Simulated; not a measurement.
# Ga_N in GaN (P6_3mc), charge +2

Wanted: the geometry of Ga_N at charge +2 in GaN (P6_3mc), and the states that it brings. We take a cell of 72 host atoms with 1 N taken out and 1 Ga put in.

Main program and level: unnamed code; plane-wave PAW DFT, r2SCAN and HSE06; relaxation and single points of a defect supercell at fixed charge in a uniform background.

## Step 1: Set-up

The cell holds 72 atoms: 37 Ga and 35 N. Its edges and angles: a = 9.549 Å, b = 9.549 Å, c = 10.367 Å, α = 90.0°, β = 90.0°, γ = 120.0°. It derives from GaN (space group P6_3mc). Nearest the centre at fractional (0.556, 0.444, 0.438): Ga35 at 0.00 Å, Ga58 at 1.95 Å, Ga26 at 1.95 Å, Ga34 at 1.95 Å, Ga33 at 1.95 Å, N60 at 3.18 Å, N28 at 3.18 Å, N64 at 3.18 Å. The cell carries charge +2.

Structure file:

```xyz
72
Lattice="9.5493 0.0000 0.0000 -4.7746 8.2699 0.0000 0.0000 0.0000 10.3672" Properties=species:S:1:pos:R:3 pbc="T T T"
Ga    1.5915    0.9189    2.5871
Ga    0.0000    1.8377    5.1789
N     1.5915    0.9189    4.5403
N     0.0000    1.8377    1.9485
Ga    1.5915    0.9189    7.7707
Ga    0.0000    1.8377   10.3625
N     1.5915    0.9189    9.7239
N     0.0000    1.8377    7.1321
Ga    0.0000    3.6755    2.5871
Ga   -1.5916    4.5944    5.1789
N     0.0000    3.6755    4.5403
N    -1.5916    4.5944    1.9485
Ga    0.0000    3.6755    7.7707
Ga   -1.5916    4.5944   10.3625
N     0.0000    3.6755    9.7239
N    -1.5916    4.5944    7.1321
Ga   -1.5916    6.4322    2.5871
Ga   -3.1831    7.3510    5.1789
N    -1.5916    6.4322    4.5403
N    -3.1831    7.3510    1.9485
Ga   -1.5916    6.4322    7.7707
Ga   -3.1831    7.3510   10.3625
N    -1.5916    6.4322    9.7239
N    -3.1831    7.3510    7.1321
Ga    4.7747    0.9189    2.5871
Ga    3.1831    1.8377    5.1789
N     4.7747    0.9189    4.5403
N     3.1831    1.8377    1.9485
Ga    4.7747    0.9189    7.7707
Ga    3.1831    1.8377   10.3625
N     4.7747    0.9189    9.7239
N     3.1831    1.8377    7.1321
Ga    3.1832    3.6755    2.5871
Ga    1.5915    4.5944    5.1789
Ga    3.1832    3.6755    4.5403
N     1.5915    4.5944    1.9485
Ga    3.1832    3.6755    7.7707
Ga    1.5915    4.5944   10.3625
N     3.1832    3.6755    9.7239
N     1.5915    4.5944    7.1321
Ga    1.5916    6.4322    2.5871
Ga    0.0000    7.3510    5.1789
N     1.5916    6.4322    4.5403
N     0.0000    7.3510    1.9485
Ga    1.5916    6.4322    7.7707
Ga    0.0000    7.3510   10.3625
N     1.5916    6.4322    9.7239
N     0.0000    7.3510    7.1321
Ga    7.9577    0.9189    2.5871
Ga    6.3662    1.8377    5.1789
N     7.9577    0.9189    4.5403
N     6.3662    1.8377    1.9485
Ga    7.9577    0.9189    7.7707
Ga    6.3662    1.8377   10.3625
N     7.9577    0.9189    9.7239
N     6.3662    1.8377    7.1321
Ga    6.3662    3.6755    2.5871
Ga    4.7746    4.5944    5.1789
N     6.3662    3.6755    4.5403
N     4.7746    4.5944    1.9485
Ga    6.3662    3.6755    7.7707
Ga    4.7746    4.5944   10.3625
N     6.3662    3.6755    9.7239
N     4.7746    4.5944    7.1321
Ga    4.7746    6.4322    2.5871
Ga    3.1831    7.3510    5.1789
N     4.7746    6.4322    4.5403
N     3.1831    7.3510    1.9485
Ga    4.7746    6.4322    7.7707
Ga    3.1831    7.3510   10.3625
N     4.7746    6.4322    9.7239
N     3.1831    7.3510    7.1321
```

The host's dielectric constants go in as inputs: (5.84, 5.84, 6.02) for the electrons alone, (10.10, 10.10, 11.18) with the ions, computed on the host (DFPT, PBEsol).

The cell's shortest repeat is 9.5 Å.

## Step 2: Relaxation, r2SCAN

Each atom starts 0.05 Å or so off its site in a random direction: a symmetric start keeps its symmetry, and would miss off-centre moves and Jahn–Teller distortions. Forces are taken at one point at (¼, ¼, ¼). The cell holds 2 electrons fewer than the neutral one, with a uniform background that keeps it neutral on the whole.

qp2.relax/input.yaml

```yaml
crystal:
  lattice:
    - [3.18308641, 0.0, 0.0]
    - [-1.5915432, 2.75663369, 0.0]
    - [0.0, 0.0, 5.18358056]
  atoms:
    - { symbol: Ga, position: [0.666667, 0.333333, 0.499108] }
    - { symbol: Ga, position: [0.333333, 0.666667, 0.999108] }
    - { symbol: "N", position: [0.666667, 0.333333, 0.875892] }
    - { symbol: "N", position: [0.333333, 0.666667, 0.375892] }
  supercell: [3, 3, 2]
  defects: [{ substitution: { at: 34, symbol: Ga } }]
total_charge: 2
basis:
  ecutwfc: 500
  xc_grid: 2
hamiltonian:
  xc: r2scan
kpoints:
  mp_grid: { grid: [1, 1, 1], shift: [0.25, 0.25, 0.25] }
scf:
  occupations: { method: fixed }
  max_iter: 100
output:
  forces: true
  charged_corrections:
    epsilon: [5.84, 5.84, 6.02]
    static_epsilon: [10.1, 10.1, 11.18]
    defect_position: [0.555556, 0.444444, 0.437946]
relax:
  f_tol: 0.02
  max_steps: 60
  random_displacement: { amplitude: 0.05, seed: 7078 }
checkpoint:
  write: "../qp2.relax.run"
  compress: false
  write_wavefunctions: true
  write_every: 100000
```

On the command line:

```sh
> dft run input.yaml --threads 32 --pin off --max-ram 84787MiB --backend cuda --events-out ev --progress --plain --runs-dir out --max-vram 78GiB
```

Numbers of over 12 decimals in the logs are rounded to 6 here.

Log:

```text
[... repeated set-up lines and file paths are left out, and long positions are rounded to six places ...]
Engine: dft, aarch64-unknown-linux-gnu
Pseudopotentials: kind: paw
Pseudopotential: Ga, paw, valence charge 13, recommended cutoff 500 eV (meta_gga), Ga.paw
Pseudopotential: N, paw, valence charge 5, recommended cutoff 500 eV (meta_gga), N.paw
Functional definition: r2SCAN
  parameter k0 = 0.174
  parameter k1 = 0.065
  parameter a1 = 4.9479
  exchange = r2scan_x(k0 = k0, k1 = k1, a1 = a1)
  correlation = r2scan_c
[...]
Crystal: 72 atoms, lattice volume = 818.710 Å³
Basis set: ecut = 500 eV, 20899 PW (Γ), exchange–correlation on 144×144×160 points (8 copies of the dense FFT grid, shifted against one another)
Bands: 399, of which v1, the nominal top of the filled ones, is band 327 counted from 1 (326 counted from 0)
Symmetry: 1 space group operations
k-points: 1
Non-local potential: Ga, projectors of the file, l = 0: 2, l = 1: 2, l = 2: 3, l = 3: 1
Non-local potential: N, projectors of the file, l = 0: 2, l = 1: 2, l = 2: 1
PAW form: soft (Blöchl's): semilocal exchange-correlation on the pseudo side does not see the compensation charge
PAW frozen core: Ga, regenerated for the run's functional (the file was generated under x = pbe(κ = 0.804, μ = 0.219515), c = pbe(β = 0.066725))
PAW frozen core: N, regenerated for the run's functional (the file was generated under x = pbe(κ = 0.804, μ = 0.219515), c = pbe(β = 0.066725))
PAW one-centre angular grid: Ga, 590 points (default); XC on 160 Gauss nodes
PAW one-centre angular grid: N, 302 points (default); XC on 160 Gauss nodes
Initial density: superposition of atomic densities (neutral atoms scaled as one to the charged cell's electrons: chi_scale 0, normalization atom), corrected by the library's trained network
Initial wavefunctions: pseudopotential atomic-orbital guess
[...]
Functional: x = r2scan, c = r2scan; τ floored in thin density (d = 2e-4 eV/Å³)
SCF iter   1: F=—  HF=-153763.986053 eV  |Δ(HF+E_count)|=         —  Δρ=2.67e-2  dr2=6.17e0  dr2_τ=3.11e0  Hψ=1156
preconditioner: auto → Resta (q_TF=auto, 2.628 Å⁻¹)  ε∞=4.4  [insulator: Δε(μ)=0.173 eV  Ē_g=17.914 eV  n_scr=236 (ndim 8)  ℏωp=33.2 eV  f_vac=0.007  ε∞_Penn≈4.4]
SCF iter   2: F=—  HF=-153763.515120 eV  |Δ(HF+E_count)|=   4.71e-1  Δρ=9.65e-3  dr2=7.04e-1  dr2_τ=3.27e-2  Hψ=717
[...]
SCF iter  10: F=-153763.318781 eV  HF=-153763.318779 eV  |Δ(HF+E_count)|=   1.17e-6  Δρ=3.14e-5  dr2=8.77e-6  dr2_τ=6.74e-7  Hψ=1232
SCF 1 converged in 10 iterations: F = -153763.318781 eV  dr2 = 8.77e-6
  greatest PAW one-centre occupation: 0.995 electrons in one spin orbital (limit 2), on the Ga atom at site 32 (counted from 0), in its partial waves of l = 2
relax step   1: F+E_penalty+E_count = -153763.31878066 eV  Δ(F+E_penalty+E_count) = +0.000e0 eV  max|allowed force component| = 9.901e0 eV/Å  Δτ_max = 0.0000 Å  (10 SCF iters, dr2 threshold 1.00e-5 eV, accepted)
[... the SCF cycles and remarks between the steps are left out from here to the last step ...]
relax step   2: F+E_penalty+E_count = -153769.00893083 eV  Δ(F+E_penalty+E_count) = -5.690e0 eV  max|allowed force component| = 4.347e0 eV/Å  Δτ_max = 0.1949 Å  (8 SCF iters, dr2 threshold 1.00e-4 eV, accepted)
relax step   3: F+E_penalty+E_count = -153771.28351347 eV  Δ(F+E_penalty+E_count) = -2.275e0 eV  max|allowed force component| = 1.300e0 eV/Å  Δτ_max = 0.1971 Å  (7 SCF iters, dr2 threshold 1.00e-4 eV, accepted)
relax step   4: F+E_penalty+E_count = -153771.55440003 eV  Δ(F+E_penalty+E_count) = -2.709e-1 eV  max|allowed force component| = 2.638e-1 eV/Å  Δτ_max = 0.2000 Å  (6 SCF iters, dr2 threshold 1.00e-4 eV, accepted)
relax step   5: F+E_penalty+E_count = -153771.57729230 eV  Δ(F+E_penalty+E_count) = -2.289e-2 eV  max|allowed force component| = 1.091e-1 eV/Å  Δτ_max = 0.0338 Å  (6 SCF iters, dr2 threshold 4.35e-6 eV, accepted)
relax step   6: F+E_penalty+E_count = -153771.58171800 eV  Δ(F+E_penalty+E_count) = -4.426e-3 eV  max|allowed force component| = 7.858e-2 eV/Å  Δτ_max = 0.0234 Å  (6 SCF iters, dr2 threshold 7.44e-7 eV, accepted)
relax step   7: F+E_penalty+E_count = -153771.58442461 eV  Δ(F+E_penalty+E_count) = -2.707e-3 eV  max|allowed force component| = 4.749e-2 eV/Å  Δτ_max = 0.0285 Å  (6 SCF iters, dr2 threshold 1.06e-6 eV, accepted)
relax step   8: F+E_penalty+E_count = -153771.58507610 eV  Δ(F+E_penalty+E_count) = -6.515e-4 eV  max|allowed force component| = 2.404e-2 eV/Å  Δτ_max = 0.0120 Å  (6 SCF iters, dr2 threshold 8.24e-7 eV, accepted)
[...]
SCF iter   1: F=—  HF=-153771.583283 eV  |Δ(HF+E_count)|=         —  Δρ=2.98e-4  dr2=7.71e-4  dr2_τ=6.48e-4  Hψ=905
[...]
SCF iter   6: F=-153771.585202 eV  HF=-153771.585202 eV  |Δ(HF+E_count)|=  2.91e-11  Δρ=1.81e-6  dr2=2.65e-8  dr2_τ=3.50e-9  Hψ=1383
SCF 9 converged in 6 iterations: F = -153771.585202 eV  dr2 = 2.65e-8
relax step   9: F+E_penalty+E_count = -153771.58520221 eV  Δ(F+E_penalty+E_count) = -1.261e-4 eV  max|allowed force component| = 7.163e-3 eV/Å  Δτ_max = 0.0036 Å  (6 SCF iters, accepted)
[...]
NSCF: frozen V_eff on 1 k-points
the band table was solved once a step of the walk had ended and its energy, with any forces and stress, was formed, with the checks that follow a solve (1972 applications of the Hamiltonian). They found nothing against the state; [...]
[...]
iter 1 solved again at ethr=4.17e-12 eV; its pass at ethr=3.10e-3 eV (dr2=2.73e-8 eV) is discarded
SCF iter   1: F=—  HF=-153771.585202 eV  |Δ(HF+E_count)|=         —  Δρ=1.81e-6  dr2=2.65e-8  dr2_τ=3.50e-9  Hψ=1434
[...]
SCF iter   2: F=-153771.585202 eV  HF=-153771.585202 eV  |Δ(HF+E_count)|=   2.44e-9  Δρ=8.44e-7  dr2=6.46e-9  dr2_τ=4.98e-10  Hψ=1071
SCF 10 converged in 2 iterations: F = -153771.585202 eV  dr2 = 6.46e-9
[...]
NSCF: frozen V_eff on 1 k-points
the band table was solved once a step of the walk had ended and its energy, with any forces and stress, was formed, with the checks that follow a solve (1470 applications of the Hamiltonian). They found nothing against the state; [...]
SCF converged after 2 iterations
Free energy (F): -153771.585202 eV
Harris-Foulkes:  -153771.585202 eV  (|F-HF|=4.31e-9)
Internal energy: -153771.585202 eV  (E = F + TS)
E sigma→0 (E₀):  -153771.585202 eV
Fermi energy:    10.629722 eV
--- Per-component energies (eV) ---
  E_band       = -486.843519
  E_kinetic    = 8865.905268
  E_local      = -71611.324758  (includes V_loc(G=0)·N_el)
  E_nonlocal   = 17517.081263
  E_hartree    = 33122.392997
  E_xc         = -4376.343102
  E_vxc        = -5130.923545  (∫ρ·V_xc dr)
  E_paw        = -78796.469445  (= ΣΔE_a)
  E_vpaw       = -16652.240991  (= ΣTr[D̂ρ^β])
  E_aug_tail   = -0.000887  (compensation charges beyond the density's cutoff)
  E_vtau       = 279.874038  (kinetic-family band-sum trace: ∫τ·v_τ [+ j·A + Jᵃ·Aᵃ] dr)
  E_ewald      = -58467.628193
  E_core_change = -25.198345  (= ΣΔE_core)
  E_smearing   = -0.000000  (= −TS)
  E_closure    = 0.000000  (closes the sum)
  E_deformation_potential = 36.623030  (in the stress; not in F)
  Σ components = -153771.585202   (vs F -153771.585202, Δ=0.00e0)
--- Forces (eV/Å), atoms counted from 1 ---
  atom   1  Ga     0.00007939     0.00092125    -0.00296687
  atom   2  Ga    -0.00269238     0.00101185    -0.00050373
  [... 4 atoms left out ...]
  [... 66 more lines of this table ...]
  max |Σ_I F_I| component: 1.21e-3 eV/Å
--- Charged-cell corrections in eV (Makov–Payne, q = +2.000 e, ε = [10.100, 10.100, 11.180]) ---
  F (periodic)     = -153771.585202  (uncorrected; the corrections below are reported, never added to it)
  E_corr1          = +0.839777  (monopole, q²α_M/2ε̄L, of the cell on which ε is isotropic)
  F Makov-Payne    = -153770.745425  (F + E_corr1; no measured alignment; for a localised charge, not one spread in a band: unchecked)
  no potential alignment in this run, which stands beside a crystal: run the host's input off dft write-host-input, and read the two finished runs by dft place-levels (neither reads a slab, a wire or a sheet, whose cell leaves a vacuum)
--- Band table (eV) ---
  k-point 0: bands = ["-7.0384", "-6.8443", "-6.8221", "-6.7607", "-6.6060", "-6.5597", "-6.5003", "-6.4616", "-6.3950", "-6.3678", [... rest cut ...]
--- Relaxed structure (9 steps of the walk, 9 accepted, 0 SCFs on fresh bases) ---
  F+E_penalty+E_count = -153771.58520221 eV   max|allowed force component| = 7.163e-3 eV/Å
  atoms:
    - { symbol: Ga, position: [0.215988, 0.104393, 0.247539] }
    - { symbol: Ga, position: [0.109868, 0.221616, 0.500345] }
    [... 4 atoms left out ...]
  [... 66 more lines of this table ...]
```

Elapsed: 8 s, on 1 × NVIDIA GB200 with 32 threads of Arm Neoverse V2, shared host; peak memory 1.8 GiB.

Step by step:

| step | energy less that of the first step (eV) | largest force component (eV/Å) |
| --- | --- | --- |
| 1 | 0.0000 | 9.9010 |
| 2 | -5.6901 | 4.3470 |
| 3 | -7.9647 | 1.3000 |
| 4 | -8.2356 | 0.2638 |
| 5 | -8.2585 | 0.1091 |
| 6 | -8.2629 | 0.0786 |
| 7 | -8.2656 | 0.0475 |
| 8 | -8.2663 | 0.0240 |
| 9 | -8.2664 | 0.0072 |

The atoms that moved most (Å, from the sites as typed, ahead of the random displacement, the mean shift of all atoms taken out):

| atom | dx | dy | dz | length |
| --- | --- | --- | --- | --- |
| Ga33 | -0.042 | -0.151 | -0.627 | 0.647 |
| Ga34 | -0.254 | 0.222 | 0.177 | 0.381 |
| Ga58 | 0.177 | 0.274 | 0.190 | 0.377 |
| Ga26 | -0.050 | -0.261 | -0.003 | 0.265 |
| Ga35 | 0.098 | 0.064 | -0.213 | 0.243 |
| N28 | -0.009 | -0.175 | -0.140 | 0.225 |
| Ga30 | -0.005 | -0.115 | -0.134 | 0.176 |
| N64 | 0.051 | 0.047 | 0.128 | 0.145 |

The largest force component ends at 0.0072 eV/Å, within the tolerance of 0.02 eV/Å. The energy fell by 8.27 eV, counted from the randomly displaced start.

Neighbours of Ga35 at the end:

| atom | distance (Å) |
| --- | --- |
| Ga58 | 2.269 |
| Ga26 | 2.328 |
| Ga33 | 2.382 |
| Ga34 | 2.449 |
| N60 | 2.893 |
| N59 | 3.062 |
| N36 | 3.072 |
| N67 | 3.224 |
| N27 | 3.229 |
| N43 | 3.231 |
| N28 | 3.267 |
| N11 | 3.268 |

## Step 3: Single point

The relaxed structure is kept and the sampling changed to a 2×2×2 shifted mesh. This run also reports how far each state near the gap is spread.

The sampling is now a 2×2×2 shifted mesh.

qp2.semi/input.yaml

```yaml
crystal:
  checkpoint: "../qp2.relax.run"
  host: checkpoint
total_charge: 2
basis:
  ecutwfc: 500
  xc_grid: 2
hamiltonian:
  xc: r2scan
kpoints:
  mp_grid: { grid: [2, 2, 2], shift: [0.5, 0.5, 0.5] }
scf:
  occupations: { method: fixed }
  max_iter: 100
output:
  forces: true
  charged_corrections:
    epsilon: [5.84, 5.84, 6.02]
    static_epsilon: [10.1, 10.1, 11.18]
    defect_position: [0.555556, 0.444444, 0.437946]
  eigenvalues: true
  eigenstates: { localisation: true }
checkpoint:
  read: "../qp2.relax.run"
  write: "../qp2.semi.run"
  compress: false
  write_wavefunctions: false
  write_every: 100000
```

Log:

```text
[...]
crystal.checkpoint: the structure is that of <dir>, a `relax` run, at its step 9: its result, under r2scan at a charge of 2 e; 72 atoms read, 0 with a starting moment; crystal.structure_sha256 for this input is
[...]
device memory: the entry about to start is reckoned to put 14.7 GiB on a device that reports 163.6 GiB free (of which the cap on the GPU budget leaves the run 78.0 GiB)
GPU FFT provider: cuFFT
GPU libraries: cuBLAS 13.8.1, cuFFT 12.4.0, cuSOLVER 12.3.2
GPU matrix products: emulated (plane waves: as basis.precision tells), large ones in fixed point in workspaces of 1.00 GiB
Crystal: 72 atoms, lattice volume = 818.710 Å³
Basis set: ecut = 500 eV, 20899 PW (Γ), exchange–correlation on 144×144×160 points (8 copies of the dense FFT grid, shifted against one another)
Bands: 399, of which v1, the nominal top of the filled ones, is band 327 counted from 1 (326 counted from 0)
Symmetry: 1 space group operations
[...]
k-points: 4 of 8 (time reversal used)
[...]
Stability of the state it starts from, as read at its close in the unpolarized treatment: not read negative (Ritz values of 1 − χ₀K, real part plus size of imaginary part, from 1.1 to 2.5, by its mixing steps under no symmetry)
[...]
GPU buffer pool allocated for 414720 grid points (all kernels)
GPU transforms: local potential: pruned to the plane-wave sphere, on 72×72×75; band sums: pruned to the plane-wave sphere, on 72×72×80
[...]
SCF iter   9: F=-153769.966065 eV  HF=-153769.966065 eV  |Δ(HF+E_count)|=   2.85e-9  Δρ=1.58e-6  dr2=1.63e-8  dr2_τ=1.17e-9  Hψ=8459
SCF 1 converged in 9 iterations: F = -153769.966065 eV  dr2 = 1.63e-8
[...]
SCF converged after 9 iterations
Free energy (F): -153769.966065 eV
[...]
Internal energy: -153769.966065 eV  (E = F + TS)
E sigma→0 (E₀):  -153769.966065 eV
Fermi energy:    10.975645 eV
[...]
--- Forces (eV/Å), atoms counted from 1 ---
  atom   1  Ga     0.04916993     0.03171599    -0.19263473
  atom   2  Ga    -0.10042271     0.07602713     0.05813867
  [... 4 atoms left out ...]
  [... 66 more lines of this table ...]
  max |Σ_I F_I| component: 1.45e-3 eV/Å
[...]
F Makov-Payne    = n/a  (the rows are of the electrons' constant alone; dft place-levels tells what screens the charge)
[...]
--- Band table (eV) ---
[...]
```

Wall time 3.8 s (1 × NVIDIA GB200 with 32 threads); peak memory 1.7 GiB.

Under r2SCAN at a 2×2×2 shifted mesh the largest force component on this structure is 0.37 eV/Å, so it isn't at rest in these settings.

From eigenstates.tsv, first k-point; energies on the run's zero. The participation number counts the atoms that a state is spread over, of 72; bands count from 0.

| spin | band | energy (eV) | occupation | participation | largest share on | share |
| --- | --- | --- | --- | --- | --- | --- |
| both | 321 | 8.971 | 2.00 | 44.0 | N47 | 0.04 |
| both | 322 | 9.004 | 2.00 | 38.1 | N39 | 0.05 |
| both | 323 | 9.072 | 2.00 | 35.2 | N12 | 0.05 |
| both | 324 | 9.257 | 2.00 | 41.2 | N51 | 0.04 |
| both | 325 | 9.315 | 2.00 | 39.6 | N23 | 0.05 |
| both | 326 | 10.584 | 2.00 | 8.1 | Ga35 | 0.29 |
| both | 327 | 11.345 | 0.00 | 7.9 | Ga35 | 0.31 |
| both | 328 | 11.397 | 0.00 | 7.9 | Ga35 | 0.32 |
| both | 329 | 13.524 | 0.00 | 63.1 | Ga37 | 0.03 |
| both | 330 | 14.155 | 0.00 | 51.0 | Ga37 | 0.05 |
| both | 331 | 14.300 | 0.00 | 51.6 | Ga34 | 0.06 |

Under r2SCAN at the first k-point of a 2×2×2 shifted mesh, the highest filled state is spread over 8 of 72 atoms, and the lowest empty one, 0.76 eV above it, is spread over 8 of 72 atoms.

[end of part 1 of 2]

[Logs are printed without paths, hosts, clocks, repeated set-up lines and the standing remarks that a program may print on its own settings, such as how far it seeks lower states.]

[Hosts, paths, dates, database ids (printed as entryN), source tags and the programs' standing remarks are cut or masked in the printed files.]

[A defect's name tells the site on which it was built; relaxed atoms can leave that site.]

[For some hosts the program warned that the k-mesh of the response run may be too coarse for force constants and the static dielectric constant; such warnings are not shown here.]
